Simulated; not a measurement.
# Band gap of WS2 (layers cut from the bulk crystal) from density functionals to GW, part 2 of 2

Wanted: a ladder of band gaps for WS2 (layers cut from the bulk crystal), from density functionals to G0W0.

Density functionals, hybrids and G0W0, plane waves, PAW. Known limits of the many-body steps: finite bands, screening cutoff and k mesh; no spin-orbit coupling in G0W0; screening cutoff under 40 eV in some runs.

So far. Step 3 (PBE+SOC on the 9×9×1 mesh): Over mesh and listed points the gap is 1.291 eV, from k = Γ to k = (0.167, 0.167, 0.000). The least direct gap found is 1.669 eV, at k = (0.333, 0.333, 0.000). On the 9×9×1 mesh alone the same run gives 1.386 eV, so that mesh misses an edge of PBE+SOC: 1.386 − 1.291 = +0.095 eV. PBE+SOC against PBE: 1.291 − 1.354 = −0.063 eV, with the same mesh, set of files (read in its fully relativistic form for the spin-orbit run) and cutoff, and both edges at the same k points.

## (5) G0W0@PBE, 9×9×1 mesh, 478 empty bands, screening to 70 eV, PAW set soft_1 files

G0W0 replaces the xc potential by a self-energy built once from the orbitals of the start. Levels are corrected in the window of bands that the input names, at points of the mesh.

This step: G0W0 on PBE, plane waves, PAW; PAW set soft_1.

input.yaml reads:

```yaml
crystal:
  lattice:
    - [3.1571023011, 0.0, 0.0]
    - [-1.5785511505, 2.7341307951, 0.0]
    - [0.0, 0.0, 41.7]
  atoms:
    - { symbol: S, position: [0.6666666667, 0.3333333333, 0.3892577191] }
    - { symbol: W, position: [0.3333333333, 0.6666666667, 0.4270625379] }
    - { symbol: S, position: [0.6666666667, 0.3333333333, 0.4648236041] }
    - { symbol: S, position: [0.3333333333, 0.6666666667, 0.5351763959] }
    - { symbol: W, position: [0.6666666667, 0.3333333333, 0.5729374621] }
    - { symbol: S, position: [0.3333333333, 0.6666666667, 0.6107422809] }
  periodic: [true, true, false]
kpoints:
  mp_grid: { grid: [9, 9, 1] }
hamiltonian:
  xc: pbe
  pseudopotentials: { kind: paw, paw: { folder: soft_1 } }
scf:
  occupations: { method: fixed }
  convergence: { dr2_threshold: 1.0e-10 }
gw:
  n_empty_bands: 478
  ecut_chi: 70.0
  qp_bands: [v2, c2]
  qp_kpoints: band_edges
  screening: { model: contour_deformation }
```

Run with:

```
> dft run input.yaml --threads 2 --pin off --max-ram 73728MiB --backend cuda --events-out ev --progress --plain --runs-dir out --devices 1 --max-vram 13GiB
```

Numbers of over 12 decimals in the logs are rounded to 6 here.

The log of the run:

```text
GPUs: using 1 of 1 available (devices: 1).
[...]
GPU FFT provider: cuFFT
GPU libraries: cuBLAS 13.8.2, cuFFT 12.4.0, cuSOLVER 12.3.4
Crystal: 6 atoms, lattice volume = 359.952 Å³
Basis set: ecut = 420 eV, 6919 PW (Γ)
Bands: 32, of which v1, the nominal top of the filled ones, is band 26 counted from 1 (25 counted from 0)
Symmetry: 12 space group operations
[...]
k-points: 12 of 81
[...]
1    28     -2.9688   -13.4593    -3.7605   -17.8271  0.7441    -2.3527    -2.3615  root
[...]
11    25     -5.7589   -18.6476     0.6023   -17.9458  0.7510    -5.8585    -5.8583  root
    11    26     -5.6388   -18.9187     0.5571   -18.2900  0.7510    -5.7104    -5.7104  root
    11    27     -3.7598   -15.8446    -3.4748   -19.9125  0.7512    -3.1603    -3.1667  root
    11    28     -3.7598   -15.8446    -3.4748   -19.9125  0.7512    -3.1603    -3.1667  root
[key lines of the parts left out:]
SCF converged after 14 iterations
Free energy (F): -24384.981702 eV
Fermi energy:    -5.266244 eV
```

Wall time 58 s (1 × NVIDIA H100 80GB HBM3 (shared by 6 runs) with 2 threads of AMD EPYC 7R13 (Zen 3), shared host); peak memory 2.4 GiB.

Numbers from this step:

```
bands summed                                    : 504
plane waves in the screening matrix             : 477
G0W0 gap over the corrected points              : 2.042 eV
k of the valence top                            : 0, 0, 0
k of the conduction bottom                      : 0.1111, 0.2222, 0
starting gap on the mesh                        : 1.451 eV
Z at the valence top                            : 0.7503
Z at the conduction bottom                      : 0.7557
least direct G0W0 gap over the corrected points : 2.544 eV
```

Over 9 of 12 irreducible mesh points the G0W0 gap is 2.042 eV, from k = Γ to k = (0.111, 0.222, 0.000). The PBE gap of this run on the mesh is 1.451 eV. The two states that bound the G0W0 gap lie that far apart at the start, so the correction of the gap is 2.042 − 1.451 = +0.591 eV.

## (6) Gap and time by level

Each gap is the least one over the points named; times are wall times on shared hosts, not benchmarks. A G0W0 time includes the run's own self-consistent start. Runs with listed points see these and the mesh alone, so an edge that moves elsewhere is missed. Rows marked * are further runs, not shown as steps, whose inputs differ from the G0W0 step on the same start in the columns given; solver thresholds can differ too.

| level | mesh | files, cutoff | bands summed, screening | points | gap (eV) | valence top | conduction bottom | least direct gap (eV) | time |
| --- | --- | --- | --- | --- | --- | --- | --- | --- | --- |
| PBE | 9×9×1 | soft_1 PAW, 420 eV | - | mesh and path | 1.354 | Γ | (0.167, 0.167, 0.000) | 1.879 | 6.2 s |
| PBE+SOC | 9×9×1 | soft_1 PAW, 420 eV | - | mesh and listed points | 1.291 | Γ | (0.167, 0.167, 0.000) | 1.669 | 4.5 s |
| HSE06 | 9×9×1 | soft_1 PAW, 420 eV | - | mesh and listed points | 1.922 | Γ | (0.167, 0.167, 0.000) | 2.369 | 35 s |
| G0W0@PBE* | 9×9×1 | soft_1 PAW, 420 eV | 217, 38 eV | 9 of 12 irreducible mesh points | 2.000 | Γ | (0.111, 0.222, 0.000) | 2.568 | 23 s |
| G0W0@PBE | 9×9×1 | soft_1 PAW, 420 eV | 504, 70 eV | 9 of 12 irreducible mesh points | 2.042 | Γ | (0.111, 0.222, 0.000) | 2.544 | 58 s |

## (7) What came out

| Quantity | Value |
| --- | --- |
| PBE, over mesh and path | 1.354 eV |
| PBE+SOC, over mesh and listed points | 1.291 eV |
| HSE06, over mesh and listed points | 1.922 eV |
| G0W0@PBE (504 bands, 9×9×1), over 9 of 12 irreducible mesh points | 2.042 eV |
| known limits | finite bands, screening cutoff and k mesh; no spin-orbit coupling in G0W0; screening cutoff under 40 eV in some runs |

What this shows: The rows run from 1.291 eV (PBE+SOC) to 2.042 eV (G0W0@PBE (504 bands, 9×9×1)). They differ in bands and screening cutoff of G0W0 and the points over which the gap was sought as well as in level, so only pairs that share these are like for like. PBE+SOC against PBE: 1.291 − 1.354 = −0.063 eV, with the same mesh, set of files (read in its fully relativistic form for the spin-orbit run) and cutoff, and both edges at the same k points. The spin-orbit run sees mesh and listed points alone, so its gap is an upper bound: the coupling can move an edge off these points, and the change over the zone, its sign included where it is small, is not known. HSE06 against PBE: 1.922 − 1.354 = +0.568 eV, with the same mesh, files and cutoff, and both edges at the same k points. G0W0@PBE (504 bands, 9×9×1) moves the gap of its own start on the mesh by 2.042 − 1.451 = +0.591 eV, between the same two levels. Over mesh and path, PBE puts the conduction bottom at k = (0.167, 0.167, 0.000), where no G0W0 correction was computed. The G0W0 gap over the whole zone is therefore not known from this run; at its settings it can only be equal to or under the 2.042 eV found, and no correction is carried over from another point. For the start itself the gap is 1.354 eV over mesh and path and 1.451 eV on the mesh of the G0W0 run. What spin-orbit coupling does to the G0W0 levels was not computed, so no sum with the G0W0 gap is formed. For G0W0@PBE: from 217 bands and 38 eV to 504 bands and 70 eV the gap moves by 2.042 − 2.000 = +0.042 eV; bands and screening cutoff rise together, so their parts are not told apart. Two runs can't test a law of convergence, so the limit is not known. The G0W0 runs are scalar-relativistic. No pair of G0W0 runs that differ in the mesh alone is shown (9×9×1 is a supercell whose nearest images lie 28 Å apart), so the error from the mesh is not known here. G0W0 is shown with one set of atomic data (soft_1 PAW), so the error from the files is not known here. A screening cutoff under 40 eV is crude: G0W0@PBE with 217 bands at 38 eV.

[Paths, hosts, dates, memory and timing lines, banners, echoed tables and standing remarks are left out of the program output.]

[Logs are printed without paths, hosts, clocks, repeated set-up lines and the standing remarks that a program may print on its own settings, such as how far it seeks lower states.]

[Runs of the session that timed out or met a known fault of the program may be left out.]

[Cells called generated may have been cut or substituted from an entry of the Crystallography Open Database or the Materials Project.]

[Hosts, paths, dates, database ids (printed as entryN), source tags and the programs' standing remarks are cut or masked in the printed files.]
